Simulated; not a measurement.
# ZnCl2 (model structure): second-harmonic generation and kin

Aim: the second-order susceptibility of ZnCl2 (model structure), which has no centre of inversion. The structure is a model built here, which may or may not match a known phase.

Program: an electronic-structure code. Level of theory: DFT, PBE, plane-wave PAW, default files, scalar-relativistic, independent-particle optical response without local fields. Results are calculated unless marked as measured.

This is a report of a sequence of runs, with most program output left out.

**1. Starting point**

The cell holds 3 atoms: 1 Zn and 2 Cl. Its edges and angles: a = 3.845 Å, b = 3.845 Å, c = 29.223 Å, α = 90.0°, β = 90.0°, γ = 90.0°. All Cd replaced by Zn in a single layer of CdCl2. Vacuum lies along c. The height across the vacuum is the one that the program set for its solve, not the one typed.

As a file:

```cif
data_structure
_symmetry_space_group_name_H-M 'P 1'
_symmetry_Int_Tables_number 1
_cell_length_a 3.8451
_cell_length_b 3.8451
_cell_length_c 29.2226
_cell_angle_alpha 90.000
_cell_angle_beta 90.000
_cell_angle_gamma 90.000
_cell_volume 432.05
loop_
_atom_site_label
_atom_site_type_symbol
_atom_site_fract_x
_atom_site_fract_y
_atom_site_fract_z
_atom_site_occupancy
Zn1 Zn 0.00000 0.00000 0.32295 1
Cl2 Cl 0.50000 0.00000 0.27656 1
Cl3 Cl 0.00000 0.50000 0.36934 1
```

**2. Relaxation**

The structure was built or cut out here, so it is relaxed before any spectrum is computed.

This step: DFT, PBE, plane-wave PAW, default files, scalar-relativistic, relaxation.

Input file input.yaml:

```yaml
crystal:
  lattice:
    - [3.84510414, 0.0, 0.0]
    - [0.0, 3.84510414, 0.0]
    - [0.0, 0.0, 18.87485745]
  atoms:
    - { symbol: Zn, position: [0.0, 0.0, 0.5] }
    - { symbol: Cl, position: [0.5, 0.0, 0.42817726] }
    - { symbol: Cl, position: [0.0, 0.5, 0.57182274] }
  periodic: [true, true, false]
kpoints:
  mp_grid: { grid: [7, 7, 1] }
scf:
  occupations: { method: fermi_dirac, width: 0.05 }
hamiltonian:
  xc: pbe
  pseudopotentials: { kind: paw }
output:
  forces: true
  stress: true
relax:
  f_tol: 0.02
  max_steps: 50
  cell: {}
```

Command:

```console
$ dft run input.yaml --threads 4 --pin off --max-ram 8192MiB --backend cpu --events-out ev --progress --plain --runs-dir out
```

It took 5.1 s on 4 threads of Intel Xeon 6975P-C (Granite Rapids), shared host; peak memory 0.66 GiB; 18 s of CPU time.

With the open boundary the program solves in a cell lengthened to 29.2 Å along the normal; volumes below are of that cell.

The steps of the relaxation:

```csv
step,energy less that of the first step (eV),largest force component (eV/Å),volume (Å³)
1,0.0000,0.3199,432.05
2,-0.0249,0.1203,425.43
3,-0.0374,0.0764,413.29
4,-0.0405,0.0151,406.82
5*,-0.0395,0.0154,406.82
```

Relaxation steps marked * repeat the geometry before them on a plane-wave basis chosen anew for their cell, so energy and pressure can jump there.

The run keeps the 8 symmetry operations that it works with, so distortions that break them were not tested.

```csv
cell as run,before,after,change
a (Å),3.845,3.731,-3.0 %
b (Å),3.845,3.731,-3.0 %
```

Final coordinates:

```xyz
3
Lattice="3.7311 0.0000 0.0000 0.0000 3.7311 0.0000 0.0000 0.0000 29.2226" Properties=species:S:1:pos:R:3
Zn    0.0000    0.0000    9.4374
Cl    1.8656    0.0000    8.0840
Cl    0.0000    1.8656   10.7909
```

The relaxation ends with a largest force component of 0.015 eV/Å.

**3. Ground state and bands**

The self-consistent density comes first; it also tells whether there is a gap, which decides the occupations and the need for a Drude term.

This step: DFT, PBE, plane-wave PAW, default files, scalar-relativistic, ground state.

Input file input.yaml:

```yaml
crystal:
  lattice:
    - [3.7311383415, 0.0, 0.0]
    - [0.0, 3.7311383415, 0.0]
    - [0.0, 0.0, 17.71]
  atoms:
    - { symbol: Zn, position: [0.0, 0.0, 0.5] }
    - { symbol: Cl, position: [0.5, 0.0, 0.4235775731] }
    - { symbol: Cl, position: [0.0, 0.5, 0.5764224269] }
kpoints:
  mp_grid: { grid: [7, 7, 1] }
  band_path:
    path: [[0.5, 0.5, 0.0], [0.0, 0.0, 0.0], [0.0, 0.5, 0.0], [0.5, 0.5, 0.0]]
    npoints: 20
scf:
  occupations: { method: fermi_dirac, width: 0.05 }
  n_extra_bands: 7
hamiltonian:
  xc: pbe
  pseudopotentials: { kind: paw }
output:
  forces: true
  stress: true
  populations: true
  write_bands: true
  write_density: true
  write_potential: true
  elf: true
  volumetric_format: npy
```

It took 2 s on 4 threads; peak memory 0.57 GiB; 7.3 s of CPU time.

This step gave:

```
free energy                  : -5481.4784 eV
Fermi energy                 : -2.809 eV
gap by band count            : 4.250 eV
electrons                    : 26
symmetry operations          : 8
gap on the k-mesh            : 4.250 eV
gap on the path              : 4.250 eV
least direct gap on the path : 4.250 eV
```

There is a gap, 4.25 eV on the path. The cell is left with forces up to 0.02 eV/Å after its relaxation.

**4. Spectrum**

With the density converged, the vertical transitions are summed over the zone.

This step: DFT, PBE, plane-wave PAW, default files, scalar-relativistic, independent-particle optical response without local fields.

input.yaml, the sections that differ from step 3:

```yaml
kpoints:
  mp_grid: { grid: [7, 7, 1] }
scf:
  occupations: { method: fixed }
output:
  optics:
    e_range: [0, 20]
    de: 0.05
    sigma: 0.15
    nscf_kmesh: { grid: [14, 14, 1] }
    bands: { spectra_wanted_up_to: 20 }
# crystal, hamiltonian: as in step 3
```

It took 15 s on 4 threads; peak memory 1.1 GiB; 59 s of CPU time.

Read-outs, printed or worked out from the files:

* static polarisability along x: 1.058 Å
* onset (0.5 % absorbance, or the direct gap if higher): 4.251 eV
* strongest absorbance peak: 10.66 eV
* peak absorbance: 15.58 %
* least direct gap on the mesh: 4.251 eV
* bands summed: 78
* spectra valid up to: 26.52 eV
* program's estimate of the k-sum error in Im epsilon: 0.04 %
* electrons in the f-sum: 14.40

The absorbance of the free sheet, E ∥ x or y has structure finer than the step of the table below, so its rows give means over 0.5 eV, whole bins alone (the curve runs from 0 to 20 eV). Peaks (eV: height): 6.10: 8.44, 8.50: 11.9, 9.60: 11.6, 10.65: 15.6, 13.15: 8.41.

Absorbance of the free sheet, E ∥ x or y against photon energy; means over each step:

photon energy (eV), absorbance of the free sheet, E ∥ x or y (%) and a bar:
```
      3.5        0.0 
      4.0        0.1 
      4.5        1.3 ###
      5.0        1.5 ###
      5.5        1.9 ####
      6.0        5.9 #############
      6.5        4.5 ##########
      7.0        3.2 #######
      7.5        5.5 ############
      8.0        8.5 ###################
      8.5       11.1 #########################
      9.0        7.3 ################
      9.5       10.5 #######################
     10.0        9.4 #####################
     10.5       13.4 ##############################
     11.0       13.0 #############################
     11.5        9.8 ######################
     12.0        6.5 ##############
     12.5        6.7 ###############
     13.0        8.1 ##################
     13.5        6.5 ###############
     14.0        5.2 ############
     14.5        4.8 ###########
     15.0        4.1 #########
     15.5        4.0 #########
     16.0        3.8 ########
     16.5        3.8 ########
     17.0        3.8 #########
     17.5        4.1 #########
     18.0        3.6 ########
     18.5        3.5 ########
     19.0        3.1 #######
     19.5        2.9 #######
```

**5. Second-order susceptibility**

Perturbation theory gives the static χ(2) as a third derivative of the energy, with local fields and without empty bands; it vanishes with a centre of inversion.

This step: DFT, PBE, plane-wave PAW, default files, scalar-relativistic, static second-order response by perturbation theory.

input.yaml, the sections that differ from step 4:

```yaml
crystal:
  lattice:
    - [3.7311383415, 0.0, 0.0]
    - [0.0, 3.7311383415, 0.0]
    - [0.0, 0.0, 17.71]
  atoms:
    - { symbol: Zn, position: [0.0, 0.0, 0.5] }
    - { symbol: Cl, position: [0.5, 0.0, 0.4235775731] }
    - { symbol: Cl, position: [0.0, 0.5, 0.5764224269] }
  periodic: [true, true, false]
dielectric:
  raman: true
# kpoints, scf, hamiltonian: as in step 4
# output: removed
```

Elapsed: 92 s, on 4 threads; peak memory 2 GiB.

Read-outs, printed or worked out from the files:

* largest chi(2) component at low energy: 0.7299 nm pm/V

Static second-order susceptibility; symmetry ties some of these components together, cell value times cell height. Chi2, by row:

```csv
component,χ(2) (nm·pm/V)
xxz,-0.73
yyz,0.73
```

**6. What came out**

| Quantity | Value |
| --- | --- |
| gap on the path | 4.25 eV |
| least direct gap on the path | 4.25 eV |
| static polarisability along x | 1.06 Å |
| onset (0.5 % absorbance, or the direct gap if higher) | 4.25 eV |
| strongest absorbance peak | 10.7 eV |
| peak absorbance | 15.6 % |
| largest chi(2) component at low energy (second-order susceptibility) | 0.730 nm pm/V |

The largest component at low energy is 0.730 nm pm/V. In the base spectrum excitons and phonon-assisted transitions are missing, and so are local fields; PBE gaps are as a rule too small, which pulls the onset down and the polarisability up. In the base run ε includes the program's bounded estimate of what the bands above those summed add. In the base run the cell is 17.7 Å high, and the in-plane polarisability is (ε − 1) times that height over 4π; a run in another cell uses its own height.

[Logs are printed without paths, hosts, clocks, repeated set-up lines and the standing remarks that a program may print on its own settings, such as how far it seeks lower states.]

[Hosts, paths, dates, database ids (printed as entryN), source tags and the programs' standing remarks are cut or masked in the printed files.]
